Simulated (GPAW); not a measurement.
RbCl (Pm-3m), treated twice.

The structure is cubic, space group Pm-3m (No. 221). The conventional cell has a = 3.936 Å, b = 3.936 Å, c = 3.936 Å, α = 90.00°, β = 90.00°, γ = 90.00°. Nearest to Rb lie 8 Cl at 3.41 Å. Cl has 8 Rb at 3.41 Å nearest. Farther neighbours and most contacts between anions are not listed.

```xyz
2
Lattice="3.9360 0.0000 0.0000 0.0000 3.9360 0.0000 0.0000 0.0000 3.9360" Properties=species:S:1:pos:R:3 pbc="T T T"
Rb    0.0000    0.0000    0.0000
Cl    1.9680    1.9680    1.9680
```

The cell and positions are those that the Materials Project relaxed with its own functionals (PBE, PBE+U or r2SCAN), kept fixed. This is not the form that RbCl usually takes at ambient conditions.

The first (GPAW, G0W0 on LDA, PAW, 4×4×4 mesh, 182 bands, screening to 120 eV, Godby-Needs plasmon pole) moved the gap on the mesh from 4.53 eV to 7.34 eV.

**Question.** What gap does the second give (GPAW, G0W0 on LDA, PAW, 4×4×4 mesh, 182 bands, screening to 120 eV, full frequency, Hilbert transform)?

7.37 eV, that is +0.03 eV from the first. These two treatments agree here; that need not hold for other pole counts or grids.

These stock PAW sets were not made for GW.

In the G0W0 run levels were corrected at 2 k points alone, so a gap called «on the mesh» is the least over those, and an edge elsewhere would be missed.

Measured cost of this study's runs, whether or not they are used above (GPAW, LDA, RbCl, 2 atoms, cutoff 450 eV), all on 4 MPI ranks of Arm Neoverse V1, shared host:

| run | k-mesh | bands | screening cutoff | frequencies | wall time |
| --- | --- | --- | --- | --- | --- |
| SCF | 6×6×6 | – | – | – | 4.4 s |
| states at fixed density | 4×4×4 | 401 | – | – | 13 s |
| G0W0 | 4×4×4 | 182 | 120 eV | plasmon pole | 43 s |
| G0W0 | 4×4×4 | 182 | 120 eV | full frequency | 1.8 min |

Each time is that of one step. Some steps read the files of earlier runs, which need not all be listed here.

[Paths, hosts, dates, memory and timing lines, banners, echoed tables and standing remarks are left out of the program output.]

[Logs are printed without paths, hosts, clocks, repeated set-up lines and the standing remarks that a program may print on its own settings, such as how far it seeks lower states.]

[Runs of the session that timed out or met a known fault of the program may be left out.]

[Hosts, paths, dates, database ids (printed as entryN), source tags and the programs' standing remarks are cut or masked in the printed files.]
